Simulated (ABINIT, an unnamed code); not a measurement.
**GeS (Pnma): changed settings of a GW run in ABINIT**

Aim: change inputs of a GW run on GeS (Pnma) and see what moves.

Program: ABINIT 10.8.3. Level of theory: PBE and many-body steps on it, plane waves. Results are calculated unless marked as measured.

This is a report of a sequence of runs, with most program output left out.

### Step 1. Starting point

Symmetry: Pnma, No. 62, orthorhombic system. The conventional cell has a = 10.481 Å, b = 3.646 Å, c = 4.299 Å, α = 90.00°, β = 90.00°, γ = 90.00°. Nearest to Ge lie 3 S at 2.44 to 2.45 Å. S has 3 Ge at 2.44 to 2.45 Å nearest. Farther neighbours and most contacts between anions are not listed.

The cell and positions come from the Crystallography Open Database and are kept as given unless a step says otherwise.

### Step 2. Screening, 1×4×4 mesh, 193 bands, screening to 141.5 eV

This step: ABINIT 10.8.3; RPA screening on PBE, plane waves, norm-conserving pseudopotentials.

The RPA dielectric matrix is built and inverted for each q.

run.abi reads:

```
acell 3*1.0 Angstrom
rprim 
  10.481000000000 0.000000000000 0.000000000000
  0.000000000000 3.646000000000 0.000000000000
  0.000000000000 0.000000000000 4.299000000000
ntypat 2
znucl 32 16
natom 8
typat 1 1 1 1 2 2 2 2
xred 
  0.122100000000 0.250000000000 0.127700000000
  0.377900000000 0.750000000000 0.627700000000
  0.622100000000 0.250000000000 0.372300000000
  0.877900000000 0.750000000000 0.872300000000
  0.849500000000 0.250000000000 0.502300000000
  0.650500000000 0.750000000000 0.002300000000
  0.349500000000 0.250000000000 0.997700000000
  0.150500000000 0.750000000000 0.497700000000
pp_dirpath "pseudos"
pseudos "Ge.upf, S.upf"
ecut 56
ngkpt 1 4 4
nshiftk 1
shiftk 0 0 0
kptopt 1
chksymbreak 0
istwfk *1
occopt 1
irdwfk 1
optdriver 3
nband 193
ecuteps 5.2
inclvkb 2
awtr 1
symchi 1
indata_prefix "in"
outdata_prefix "out"
tmpdata_prefix "tmp"
```

Launch:

```bash
> OMP_NUM_THREADS=1 mpirun -n 16 abinit run.abi > log
```

Run time: 5.2 min. Hardware: 16 MPI ranks of Arm Neoverse V1, shared host; peak memory 21 GiB.

Numbers from this step:

| Item | Value |
| --- | --- |
| ε∞ with local fields, on this mesh, along the program's q direction | 11.82 |
| the same without local fields | 13.67 |
| plasma frequency | 30.66 eV |
| plane waves in the screening matrix | 635 |

Local fields lower ε∞ by 14 %. On a Γ-centred mesh this coarse the value itself is usually too large, while a short band sum pulls it down.

### Step 3. Base

The self-energy is evaluated for the states that the input lists, and the levels follow from it, in one-shot runs by the linearised quasiparticle equation.

This step: G0W0 on PBE, plane waves, norm-conserving pseudopotentials.

run.abi, as its differences from that of step 2:

```diff
@@ -29,8 +29,15 @@
 irdwfk 1
-optdriver 3
+optdriver 4
 nband 193
+gwcalctyp 0
+ecutsigx 56
+symsigma 1
+nkptgw 1
+kptgw 
+  0.0000000000 0.0000000000 0.0000000000
+bdgw 
+  55 58
 ecuteps 5.2
-inclvkb 2
-awtr 1
-symchi 1
+irdscr 1
+ppmodel 1
 indata_prefix "in"
```

It took 18 s on 16 MPI ranks; peak memory 8.6 GiB; 4.7 min of CPU time.

This step gave:

* G0W0 gap on the points computed: 1.691 eV
* starting gap on the mesh: 1.131 eV
* k of the valence top: 0, 0, 0
* k of the conduction bottom: 0, 0, 0
* Z at the valence top: 0.775
* Z at the conduction bottom: 0.794
* least direct G0W0 gap on the computed points: 1.691 eV

The gap on the mesh goes from 1.13 eV to 1.69 eV, a correction of +0.56 eV.

### Step 4. Scissors in G

run.abi, as its differences from that of step 3:

```diff
@@ -42,2 +42,3 @@
 ppmodel 1
+mbpt_sciss 0.5 eV
 indata_prefix "in"
```

Wall time 18 s (16 MPI ranks); peak memory 8.6 GiB.

This step gave:

- G0W0 gap on the points computed: 1.741 eV
- starting gap on the mesh: 1.131 eV
- k of the valence top: 0, 0, 0
- k of the conduction bottom: 0, 0, 0
- Z at the valence top: 0.777
- Z at the conduction bottom: 0.795
- least direct G0W0 gap on the computed points: 1.741 eV

### Step 5. Point off the mesh

run.abi, as its differences from that of step 4:

```diff
@@ -36,5 +36,5 @@
 kptgw 
-  0.0000000000 0.0000000000 0.0000000000
+  0.137 0.291 0
 bdgw 
-  55 58
+  56 57
 ecuteps 5.2
@@ -42,3 +42,2 @@
 ppmodel 1
-mbpt_sciss 0.5 eV
 indata_prefix "in"
```

The job ended after 4.1 s (16 MPI ranks; peak memory 0.71 GiB).

The run stopped with an error after 4.1 s.

The program's words: k-point [ 1.3700E-01,  2.9100E-01,  0.0000E+00]  not in the list of k points treated in the preparatory SCF run. Change kptgw, or shiftk of previous run.

The fault put into this input: point off the mesh.

### Step 6. The runs together

Times are wall times on 16 MPI ranks of Arm Neoverse V1, shared host, good to a factor of about two. A run's time includes the screening step that it read.

```
          run   mesh  bands  screening cutoff (eV)  DFT gap (eV)  gap on the mesh (eV)  direct (eV)  ε∞ used     time
         base  1×4×4    193                  141.5         1.131                 1.691        1.691    11.82  5.5 min
scissors in G  1×4×4    193                  141.5         1.131                 1.741        1.741    11.82  5.5 min
```

### Step 7. Results

- base: 1.691 eV
- scissors in G: 1.741 eV
- known limits: not at the basis limit; no spin-orbit coupling; coarse k mesh

Scissors in G: +0.050 eV against base (keys changed: mbpt_sciss). Bands and cutoff are finite, so the gap is not at the basis limit. The miss can reach some tenths of an eV and take either sign; the mesh is an error of its own. In the G0W0 runs levels were corrected at 1 k point alone, so a gap called «on the mesh» is the least over those, and an edge elsewhere would be missed. The 1×4×4 mesh is coarse for this cell, which bears on the long-range parts of exchange and screening. The many-body steps are scalar-relativistic: spin-orbit coupling is not in them.

[Paths, hosts, dates, memory and timing lines, banners, echoed tables and standing remarks are left out of the program output.]

[Logs are printed without paths, hosts, clocks, repeated set-up lines and the standing remarks that a program may print on its own settings, such as how far it seeks lower states.]

[Runs of the session that timed out or met a known fault of the program may be left out.]

[Hosts, paths, dates, database ids (printed as entryN), source tags and the programs' standing remarks are cut or masked in the printed files.]

[G0W0 gaps are taken among the corrected bands and points alone; a level outside them can change the order at an edge.]

[Where the unnamed code stands beside ABINIT at settings called matched, ABINIT's density can come from a denser mesh and the files from another edition; pairs whose starting gaps differed by over 0.03 eV were left out, so agreement reads better than it is.]
